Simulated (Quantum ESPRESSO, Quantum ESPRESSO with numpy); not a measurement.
# Si: band edges, effective masses and transport, part 5 of 5

Aim: where do the bands of Si have their extrema, how heavy are electrons and holes, and what Seebeck coefficient follows?

Quantum ESPRESSO 7.5; DFT PBEsol, scalar-relativistic, plane waves, GBRV ultrasoft pseudopotentials.

So far. Step 4 (Ground state): At this level the gap is 0.48 eV on the k-mesh of the self-consistent run, which can miss the band edges. Step 6 (Bands along a path): On this path the gap is indirect, 0.47 eV, with the valence top at Γ and the conduction bottom between Γ and X. The least direct gap is 2.52 eV. The relaxed cell has a = 5.432 Å (conventional setting).

## Step 9: Curvature at the band edges

The curvature is taken from levels at small steps around each extremum, in 13 directions and at two step lengths.

bands.in reads:

```
 &control
  verbosity = 'high'
    calculation='bands',
    prefix='x',
    outdir='./tmp',
    pseudo_dir='./pseudo',
 /
 &system
  nbnd = 12
    ibrav=0,
    nat=2,
    ntyp=1,
    ecutwfc=40.0,
    ecutrho=240.0,
    occupations='fixed',
 /
 &electrons
  diago_full_acc = .true.
  diago_thr_init = 1.0d-9
    conv_thr=1.0d-12,
    mixing_beta=0.7,
    electron_maxstep=100,
 /
ATOMIC_SPECIES
 Si     28.0850  Si.upf
CELL_PARAMETERS angstrom
     0.000000000    2.716060276    2.716060276
     2.716060276    0.000000000    2.716060276
     2.716060276    2.716060276    0.000000000
ATOMIC_POSITIONS crystal
 Si     0.000000000   0.000000000   0.000000000
 Si     0.250000000   0.250000000   0.250000000
K_POINTS crystal
 159
   0.000000000  0.422441539  0.422441539 1
   0.000000000  0.439732516  0.439732516 1
   0.017290977  0.422441539  0.439732516 1
   0.017290977  0.439732516  0.422441539 1
   0.012226567  0.434668106  0.446894673 1
  -0.012226567  0.434668106  0.422441539 1
   0.012226567  0.446894673  0.434668106 1
  -0.012226567  0.422441539  0.434668106 1
      [... 151 more points cut here ...]
```

Launch:

```console
$ OMP_NUM_THREADS=1 mpirun -n 4 pw.x -nk 4 -in bands.in > bands.out
```

Log:

```text
[banner, memory and clock lines left out]
Program PWSCF v.7.5

     Atomic positions and unit cell read from directory:
     ./tmp/x.save/

     Message from routine setup:
     using ibrav=0 with symmetry is DISCOURAGED, use correct ibrav instead

     G-vector sticks info

     bravais-lattice index     =            0
     lattice parameter (alat)  =       7.2586  a.u.
     unit-cell volume          =     270.4237 (a.u.)^3
     number of atoms/cell      =            2
     number of atomic types    =            1
     number of electrons       =         8.00
     number of Kohn-Sham states=           12
     kinetic-energy cutoff     =      40.0000  Ry
     charge density cutoff     =     240.0000  Ry
     Exchange-correlation= SLA  PW   PSX  PSC
                           (   1   4  10   8   0   0   0)

     celldm(1)=   7.258607  celldm(2)=   0.000000  celldm(3)=   0.000000
     celldm(4)=   0.000000  celldm(5)=   0.000000  celldm(6)=   0.000000

     crystal axes: (cart. coord. in units of alat)
               a(1) = (   0.000000   0.707107   0.707107 )
               a(2) = (   0.707107   0.000000   0.707107 )
               a(3) = (   0.707107   0.707107   0.000000 )

     reciprocal axes: (cart. coord. in units 2 pi/alat)
               b(1) = ( -0.707107  0.707107  0.707107 )
               b(2) = (  0.707107 -0.707107  0.707107 )
               b(3) = (  0.707107  0.707107 -0.707107 )

     PseudoPot. # 1 for Si read from file:
     ./pseudo/Si.upf
     Pseudo is Ultrasoft + core correction, Zval =  4.0
     Using radial grid of  899 points,  6 beta functions with:
                l(1) =   0
                l(2) =   0
                l(3) =   1
                l(4) =   1
                l(5) =   2
                l(6) =   2
     Q(r) pseudized with  8 coefficients,  rinner =    0.900   0.900   0.900
                                                       0.900   0.900

     atomic species   valence    mass     pseudopotential
     Si                4.00    28.08500     Si( 1.00)

     48 Sym. Ops., with inversion, found (24 have fractional translation)

   Cartesian axes

     site n.     atom                  positions (alat units)
         1        Si     tau(   1) = (   0.0000000   0.0000000   0.0000000  )
         2        Si     tau(   2) = (   0.3535534   0.3535534   0.3535534  )

   Crystallographic axes

     site n.     atom                  positions (cryst. coord.)
         1        Si     tau(   1) = (  0.0000000  0.0000000  0.0000000  )
         2        Si     tau(   2) = (  0.2500000  0.2500000  0.2500000  )

     number of k points=   159
                       cart. coord. in units 2pi/alat
        k(    1) = (   0.5974226  -0.0000000   0.0000000), wk =   0.0125786
        k(    2) = (   0.6218757  -0.0000000   0.0000000), wk =   0.0125786
        k(    3) = (   0.5974226   0.0244531  -0.0000000), wk =   0.0125786
        k(    4) = (   0.5974226  -0.0000000   0.0244531), wk =   0.0125786
        k(    5) = (   0.6147135   0.0172910  -0.0000000), wk =   0.0125786
        k(    6) = (   0.6147135  -0.0172910   0.0000000), wk =   0.0125786
        [...]

                       cryst. coord.
        k(    1) = (   0.0000000   0.4224415   0.4224415), wk =   0.0125786
        k(    2) = (  -0.0000000   0.4397325   0.4397325), wk =   0.0125786
        k(    3) = (   0.0172910   0.4224415   0.4397325), wk =   0.0125786
        k(    4) = (   0.0172910   0.4397325   0.4224415), wk =   0.0125786
        k(    5) = (   0.0122266   0.4346681   0.4468947), wk =   0.0125786
        k(    6) = (  -0.0122266   0.4346681   0.4224415), wk =   0.0125786
        [...]

     Dense  grid:    16889 G-vectors     FFT dimensions: (  36,  36,  36)

     Smooth grid:     9305 G-vectors     FFT dimensions: (  32,  32,  32)

     Dynamical RAM for                 wfc:       0.21 MB

     Dynamical RAM for     wfc (w. buffer):       0.21 MB

     Dynamical RAM for           str. fact:       0.26 MB

     Dynamical RAM for           local pot:       0.00 MB

     Dynamical RAM for          nlocal pot:       0.63 MB

     Dynamical RAM for                qrad:       1.24 MB

     Dynamical RAM for          rho,v,vnew:       1.84 MB

     Dynamical RAM for           G-vectors:       1.04 MB

     Dynamical RAM for          h,s,v(r/c):       0.03 MB

     Dynamical RAM for          <psi|beta>:       0.01 MB

     Dynamical RAM for                 psi:       0.42 MB

     Dynamical RAM for                hpsi:       0.42 MB

     Dynamical RAM for                spsi:       0.42 MB

     Dynamical RAM for      wfcinit/wfcrot:       0.43 MB

     Dynamical RAM for           addusdens:      12.30 MB

     The potential is recalculated from file :
     ./tmp/x.save/charge-density

     Starting wfcs are    8 randomized atomic wfcs +    4 random wfcs

     Band Structure Calculation
     Davidson diagonalization with overlap

     Computing kpt #:     1  of    40 on this pool

     Computing kpt #:     2  of    40 on this pool

     Computing kpt #:     3  of    40 on this pool

     Computing kpt #:     4  of    40 on this pool

     Computing kpt #:     5  of    40 on this pool

     Computing kpt #:     6  of    40 on this pool

     Computing kpt #:     7  of    40 on this pool

     Computing kpt #:     8  of    40 on this pool

     Computing kpt #:     9  of    40 on this pool

     Computing kpt #:    10  of    40 on this pool

     Computing kpt #:    11  of    40 on this pool

     Computing kpt #:    12  of    40 on this pool

     Computing kpt #:    13  of    40 on this pool

     Computing kpt #:    14  of    40 on this pool

     Computing kpt #:    15  of    40 on this pool

     Computing kpt #:    16  of    40 on this pool

[...]
Computing kpt #:    33  of    40 on this pool

     Computing kpt #:    34  of    40 on this pool

     Computing kpt #:    35  of    40 on this pool

     Computing kpt #:    36  of    40 on this pool

     Computing kpt #:    37  of    40 on this pool

     Computing kpt #:    38  of    40 on this pool

     Computing kpt #:    39  of    40 on this pool

     Computing kpt #:    40  of    40 on this pool

     ethr =  1.00E-09,  avg # of iterations = 42.9

     End of band structure calculation

          k = 0.5974-0.0000 0.0000 (  1154 PWs)   bands (ev):

    -2.8230  -0.4276   3.3628   3.3628   6.6049   7.1604  15.0259  15.0259
    17.2697  17.7304  18.2569  18.2569

          k = 0.6219-0.0000 0.0000 (  1154 PWs)   bands (ev):

    -2.5824  -0.7175   3.3251   3.3251   6.6115   7.0406  15.3481  15.3481
    17.5540  17.9297  17.9297  18.0573

          k = 0.5974 0.0245-0.0000 (  1154 PWs)   bands (ev):

    -2.8196  -0.4287   3.3423   3.3519   6.6370   7.1871  14.9335  15.0258
    17.3105  17.7628  18.1210  18.2785

          k = 0.5974-0.0000 0.0245 (  1154 PWs)   bands (ev):

    -2.8196  -0.4287   3.3423   3.3519   6.6370   7.1871  14.9335  15.0258
    17.3105  17.7628  18.1210  18.2785

     [... levels at further points cut ...]
          k = 0.0106-0.0106-0.0106 (  1157 PWs)   bands (ev):

    -5.8400   6.1033   6.1342   6.1342   8.6676   8.6676   8.6700   9.4593
    13.8291  13.8291  13.8628  17.2279

     XML data file, pseudopotentials, collected wavefunctions
```

Run time: 13 s. Hardware: 4 MPI ranks of Arm Neoverse N1, shared host; peak memory 0.08 GiB; 50 s of CPU time.

Numbers from this step:

```yaml
gap: 0.4655 eV
least_direct_gap_at_the_extrema: 2.521 eV
```

Principal masses from central differences at 0.008 and 0.03 1/Å; none where several bands meet, where no mass tensor could be fitted or where the gap at the point is too small for a parabola; 0.04 and 0.08 1/Å away from Γ, extrapolated to zero step, since the plane-wave count jumps with k. Band extrema:

| band | point | k1 | k2 | k3 | valleys in the zone | degeneracy | E - E_VBM (eV) | direct gap there (eV) | m1 (m_e) | m2 (m_e) | m3 (m_e) | DOS mass of one valley (m_e) | conductivity mass (m_e) | non-parabolicity (1/eV) |
| --- | --- | --- | --- | --- | --- | --- | --- | --- | --- | --- | --- | --- | --- | --- |
| conduction | Γ-X 0.84 | 0 | 0.4224 | 0.4224 | 6 | 1 | 0.4655 | 3.242 | 0.189 | 0.189 | 0.941 | 0.323 | 0.258 | - |
| conduction | L | 0 | 0 | 0.5 | 4 | 1 | 1.462 | 2.666 | 0.125 | 0.125 | 1.82 | 0.306 | 0.182 | - |
| valence | Γ | 0 | 0 | 0 | 1 | 3 | 0 | 2.521 | - | - | - | - | - | - |

Cartesian directions of the cell. Directional masses, by row:

| band | point | branch from the edge | offset from the edge (eV) | m along 100 (m_e) | m along 010 (m_e) | m along 001 (m_e) | m along 110 (m_e) | m along 101 (m_e) | m along 011 (m_e) | m along 111 (m_e) |
| --- | --- | --- | --- | --- | --- | --- | --- | --- | --- | --- |
| conduction | Γ-X 0.84 | 1 | 0 | 0.947 | 0.189 | 0.189 | 0.315 | 0.315 | 0.189 | 0.257 |
| conduction | L | 1 | 0 | 0.182 | 0.182 | 0.182 | 0.331 | 0.126 | 0.126 | 0.14 |
| valence | Γ | 1 | 0 | 0.26 | 0.26 | 0.26 | 2.7 | 2.7 | 2.7 | 0.656 |
| valence | Γ | 2 | 0 | 0.26 | 0.26 | 0.26 | 0.26 | 0.26 | 0.26 | 0.656 |
| valence | Γ | 3 | 0 | 0.166 | 0.166 | 0.166 | 0.105 | 0.105 | 0.105 | 0.0936 |

The band alignment (eV, zero at the valence-band maximum):

|  | energy (eV) |
| --- | --- |
| conduction Γ-X 0.84 | 0.47 |
| conduction L | 1.46 |
| valence Γ | 0.00 |
| valence Γ | 0.00 |
| valence Γ | 0.00 |

The refined gap is 0.466 eV, 11 meV under the value on the ground-state mesh, which misses an extremum. The valence top is threefold here, which spin–orbit coupling would split.

## Step 10: Transport from the interpolated bands

Boltzmann transport with one relaxation time: doping only moves the chemical potential, and τ drops out of the Seebeck and Hall coefficients.

This step: DFT PBEsol, scalar-relativistic, plane waves, GBRV ultrasoft pseudopotentials (Quantum ESPRESSO with numpy post-processing).

Numbers from this step:

```
hole density-of-states mass at 300 K     : 0.96 m_e, all valleys
electron density-of-states mass at 300 K : 1.07 m_e, all valleys; rough where light
gap used                                 : 0.4655 eV
```

Rigid bands, constant relaxation time; rows that the mesh does not resolve are left out; x, y and z agree. Transport, by row, the first 40 of 48 rows:

| T (K) | doping (cm^-3, + holes) | mu - E_VBM (eV) | S x (uV/K) | sigma/tau x (1/(Ω m s)) | kappa_e/tau x (W/(m K s)) | S² sigma/tau x (W/(m K² s)) | R_H, B along z (cm³/C) | Lorenz number (1e-8 V²/K²) | conductivity mass (m_e) | minority/majority carriers | mean S with tau ~ 1/DOS (uV/K) |
| --- | --- | --- | --- | --- | --- | --- | --- | --- | --- | --- | --- |
| 300 | -1.00e21 | 0.7295 | -46.9 | 8.15e19 | 5.73e14 | 1.79e11 | -0.00382 | 2.35 | 0.346 | 1.30e-14 | -30.9 |
| 300 | -3.00e20 | 0.599 | -80.6 | 2.69e19 | 1.90e14 | 1.74e11 | -0.0156 | 2.35 | 0.315 | 6.80e-12 | -36.1 |
| 300 | -1.00e20 | 0.5258 | -135.1 | 9.63e18 | 6.03e13 | 1.76e11 | -0.0521 | 2.09 | 0.293 | 3.50e-10 | -93.1 |
| 300 | -3.00e19 | 0.4758 | -224.2 | 2.96e18 | 1.68e13 | 1.49e11 | -0.178 | 1.89 | 0.286 | 8.00e-9 | -184 |
| 300 | -1.00e19 | 0.4419 | -315 | 9.90e17 | 5.42e12 | 9.83e10 | -0.536 | 1.82 | 0.285 | 8.90e-8 | -274.8 |
| 300 | -3.00e18 | 0.4089 | -417.5 | 2.98e17 | 1.61e12 | 5.19e10 | -1.79 | 1.8 | 0.284 | 1.10e-6 | -377.1 |
| 300 | -1.00e18 | 0.3799 | -511.8 | 9.92e16 | 5.34e11 | 2.60e10 | -5.36 | 1.79 | 0.284 | 9.80e-6 | -471.4 |
| 300 | -1.00e17 | 0.3202 | -708.1 | 9.94e15 | 6.47e10 | 4.99e9 | -53.4 | 2.17 | 0.284 | 9.90e-4 | -667.4 |
| 300 | 1.00e17 | 0.1412 | 722.5 | 9.30e15 | 6.99e10 | 4.86e9 | 62 | 2.51 | 0.303 | 9.90e-4 | 632.5 |
| 300 | 1.00e18 | 0.0814 | 526.6 | 9.30e16 | 5.78e11 | 2.58e10 | 6.21 | 2.07 | 0.303 | 9.80e-6 | 436.4 |
| 300 | 3.00e18 | 0.0523 | 432.8 | 2.80e17 | 1.73e12 | 5.25e10 | 2.06 | 2.06 | 0.302 | 1.10e-6 | 343.2 |
| 300 | 1.00e19 | 0.0189 | 331.8 | 9.44e17 | 5.73e12 | 1.04e11 | 0.611 | 2.02 | 0.299 | 8.70e-8 | 244.7 |
| 300 | 3.00e19 | -0.0153 | 243.8 | 2.89e18 | 1.68e13 | 1.72e11 | 0.198 | 1.94 | 0.292 | 7.70e-9 | 166.2 |
| 300 | 1.00e20 | -0.0622 | 152.9 | 9.80e18 | 5.43e13 | 2.29e11 | 0.0555 | 1.85 | 0.288 | 3.80e-10 | 109.6 |
| 300 | 3.00e20 | -0.1303 | 76 | 2.82e19 | 1.73e14 | 1.63e11 | 0.017 | 2.04 | 0.3 | 9.10e-12 | 60.8 |
| 300 | 1.00e21 | -0.2892 | 33.5 | 7.91e19 | 5.74e14 | 8.90e10 | 0.00461 | 2.42 | 0.356 | 5.80e-15 | 14.5 |
| 600 | -1.00e21 | 0.7203 | -88.2 | 8.10e19 | 1.09e15 | 6.30e11 | -0.00382 | 2.24 | 0.348 | 7.40e-8 | -55 |
| 600 | -3.00e20 | 0.5764 | -149.7 | 2.60e19 | 3.41e14 | 5.83e11 | -0.0148 | 2.18 | 0.325 | 4.00e-6 | -91.6 |
| 600 | -1.00e20 | 0.489 | -223.9 | 9.05e18 | 1.14e14 | 4.54e11 | -0.0478 | 2.1 | 0.311 | 6.50e-5 | -163.3 |
| 600 | -3.00e19 | 0.4148 | -318.7 | 2.77e18 | 3.59e13 | 2.81e11 | -0.163 | 2.16 | 0.306 | 9.10e-4 | -258.7 |
| 600 | -1.00e19 | 0.3548 | -401 | 9.41e17 | 1.86e13 | 1.51e11 | -0.477 | 3.3 | 0.302 | 0.0086 | -341.9 |
| 600 | -3.00e18 | 0.2954 | -412.1 | 3.29e17 | 2.53e13 | 5.59e10 | -1.17 | 12.8 | - | 0.084 | -359.6 |
| 600 | -1.00e18 | 0.2572 | -240.7 | 1.99e17 | 3.78e13 | 1.16e10 | -1 | 31.6 | - | 0.36 | -207.9 |
| 600 | -1.00e17 | 0.2338 | -25.2 | 1.77e17 | 4.20e13 | 1.13e8 | 0.00344 | 39.6 | - | 0.9 | -16 |
| 600 | 1.00e17 | 0.2283 | 30.3 | 1.77e17 | 4.20e13 | 1.63e8 | 0.291 | 39.5 | - | 0.9 | 33.2 |
| 600 | 1.00e18 | 0.2049 | 245 | 2.00e17 | 3.76e13 | 1.20e10 | 1.26 | 31.3 | - | 0.36 | 222.2 |
| 600 | 3.00e18 | 0.1667 | 414.7 | 3.31e17 | 2.47e13 | 5.69e10 | 1.31 | 12.5 | - | 0.084 | 367.3 |
| 600 | 1.00e19 | 0.1074 | 402.4 | 9.48e17 | 1.68e13 | 1.54e11 | 0.526 | 2.95 | 0.3 | 0.0086 | 347.4 |
| 600 | 3.00e19 | 0.0476 | 318.9 | 2.80e18 | 3.04e13 | 2.85e11 | 0.179 | 1.81 | 0.302 | 9.10e-4 | 266.7 |
| 600 | 1.00e20 | -0.0262 | 219.5 | 9.25e18 | 9.58e13 | 4.46e11 | 0.0526 | 1.73 | 0.305 | 6.60e-5 | 177.4 |
| 600 | 3.00e20 | -0.1147 | 134 | 2.67e19 | 3.04e14 | 4.80e11 | 0.0167 | 1.89 | 0.316 | 4.00e-6 | 102.5 |
| 600 | 1.00e21 | -0.2806 | 68.1 | 7.84e19 | 1.07e15 | 3.64e11 | 0.00464 | 2.27 | 0.359 | 4.80e-8 | 36.6 |
| 900 | -1.00e21 | 0.7035 | -123.6 | 8.04e19 | 1.56e15 | 1.23e12 | -0.00377 | 2.15 | 0.35 | 1.90e-5 | -81 |
| 900 | -3.00e20 | 0.541 | -199.8 | 2.53e19 | 4.89e14 | 1.01e12 | -0.014 | 2.14 | 0.334 | 5.20e-4 | -138.4 |
| 900 | -1.00e20 | 0.433 | -276.9 | 8.76e18 | 2.09e14 | 6.71e11 | -0.0432 | 2.66 | 0.324 | 0.0062 | -210.8 |
| 900 | -3.00e19 | 0.3361 | -314.5 | 3.00e18 | 2.07e14 | 2.97e11 | -0.113 | 7.67 | - | 0.068 | -249.6 |
| 900 | -1.00e19 | 0.2739 | -202.5 | 1.73e18 | 3.01e14 | 7.10e10 | -0.107 | 19.3 | - | 0.33 | -151 |
| 900 | -3.00e18 | 0.2436 | -73.8 | 1.52e18 | 3.35e14 | 8.29e9 | -0.0276 | 24.5 | - | 0.7 | -39.4 |
| 900 | -1.00e18 | 0.2345 | -28.4 | 1.50e18 | 3.39e14 | 1.21e9 | 0.00479 | 25.1 | - | 0.89 | -0.7 |
| 900 | -1.00e17 | 0.2303 | -7.5 | 1.50e18 | 3.39e14 | 83600000 | 0.0198 | 25.1 | - | 0.99 | 17 |

Mean of the diagonal. Seebeck coefficient against p-type doping:

| p-type doping (cm^-3) | 300 K (μV/K) | 600 K (μV/K) | 900 K (μV/K) |
| --- | --- | --- | --- |
| 1.0e17 | 722 | 30.3 | -2.8 |
| 1.0e18 | 527 | 245 | 18.1 |
| 3.0e18 | 433 | 415 | 63.4 |
| 1.0e19 | 332 | 402 | 191 |
| 3.0e19 | 244 | 319 | 300 |
| 1.0e20 | 153 | 220 | 259 |
| 3.0e20 | 76 | 134 | 177 |
| 1.0e21 | 33.5 | 68.1 | 99.8 |

Density of states against energy, zero at the valence-band maximum; read off at these points:

| energy (eV) | density of states (states/eV/cell) |
| --- | --- |
| -1.50 | 1.30 |
| -1.40 | 1.22 |
| -1.32 | 1.21 |
| -1.30 | 1.06 |
| -1.24 | 1.17 |
| -1.20 | 1.09 |
| -1.10 | 0.798 |
| -1.00 | 0.649 |
| -0.90 | 0.603 |
| -0.80 | 0.479 |
| -0.70 | 0.461 |
| -0.60 | 0.393 |
| -0.50 | 0.316 |
| -0.40 | 0.275 |
| -0.30 | 0.194 |
| -0.20 | 0.173 |
| -0.10 | 0.137 |
| 0.00 | 0.009 |
| 0.10 | 0 |
| 0.20 | 0 |
| 0.30 | 0 |
| 0.40 | 0 |
| 0.50 | 0.06 |
| 0.60 | 0.156 |
| 0.70 | 0.299 |
| 0.80 | 0.307 |
| 0.90 | 0.396 |
| 1.00 | 0.44 |
| 1.10 | 0.498 |
| 1.20 | 0.491 |
| 1.30 | 0.585 |
| 1.40 | 0.623 |
| 1.50 | 0.758 |
| 1.60 | 0.827 |
| 1.70 | 0.959 |
| 1.80 | 0.986 |
| 1.84 | 1.17 |
| 1.90 | 1.09 |
| 1.94 | 1.17 |

The hot, lightly doped rows show conduction by both carriers. Its onset is set by the gap, which a semilocal level does not get right.

Settings: bands on 18×18×18 points, 1247 star functions (5 a point), sums on 108×108×108; no shift of the gap.

The thermal density-of-states mass of electrons, 1.1 mₑ, agrees with 1.1 mₑ from the curvature and the valley count.

## Step 11: Outcome

```json
{"gap": "0.466 eV, indirect", "valence-band maximum": "Γ", "conduction-band minimum": "Γ–X at 0.84", "electron masses (mₑ)": "0.189, 0.189, 0.941", "electron valleys": "6", "hole masses along [100], from the top branch down (mₑ)": "0.26, 0.26, 0.166", "hole masses along [111], from the top branch down (mₑ)": "0.656, 0.656, 0.0936", "Seebeck coefficient at 300 K, n-type 1e19 cm⁻³ (x, y, z)": "-315, -315, -315 µV/K", "Seebeck coefficient at 300 K, p-type 1e19 cm⁻³ (x, y, z)": "332, 332, 332 µV/K"}
```

Si has an indirect gap of 0.47 eV at this level, from Γ to Γ–X at 0.84, with conductivity masses of 0.26 mₑ (from the curvature) for electrons and 0.30 mₑ (thermal average) for holes. The conduction valley is strongly anisotropic: its heaviest mass is 5.0 times its lightest. The valence top is 3-fold degenerate, so holes have several branches whose masses depend on direction. At 1e20 cm⁻³ and 300 K the power factor over τ is larger for holes, by a factor of 1.3; equal relaxation times are assumed, which favours heavy bands. At low doping and high temperature, carriers excited across this gap cut the Seebeck coefficient and raise the Lorenz number. Between 1e17 and 1e18 cm⁻³ the Seebeck coefficient of holes falls by 196 µV/K, the (k/e) ln 10 = 198 µV/K a decade of a non-degenerate gas. Semilocal functionals usually give gaps that are too small, and light masses that are too light along with them. Without spin–orbit coupling the valence top is threefold; the coupling would split off one band and change the heavy-hole masses.

Calculation against experiment:

| quantity | measured | PBEsol GBRV ultrasoft, Quantum ESPRESSO |
| --- | --- | --- |
| band gap (least gap) (eV) | 1.12 | 0.47 (-0.65 eV) |

Measured values from pmc:6179974 (2018).

How well it matches: The band gap is off by -0.65 eV: a clear miss. Local and semilocal functionals usually give gaps below the measured ones. An optical gap can lie under the band gap by the exciton's binding. Zero-point and thermal motion shift the measured gap.

[Launcher and loader lines and one remark on files are left out of these logs.]

[Logs are printed without paths, hosts, clocks, repeated set-up lines and the standing remarks that a program may print on its own settings, such as how far it seeks lower states.]

[Hosts, paths, dates, database ids (printed as entryN), source tags and the programs' standing remarks are cut or masked in the printed files.]
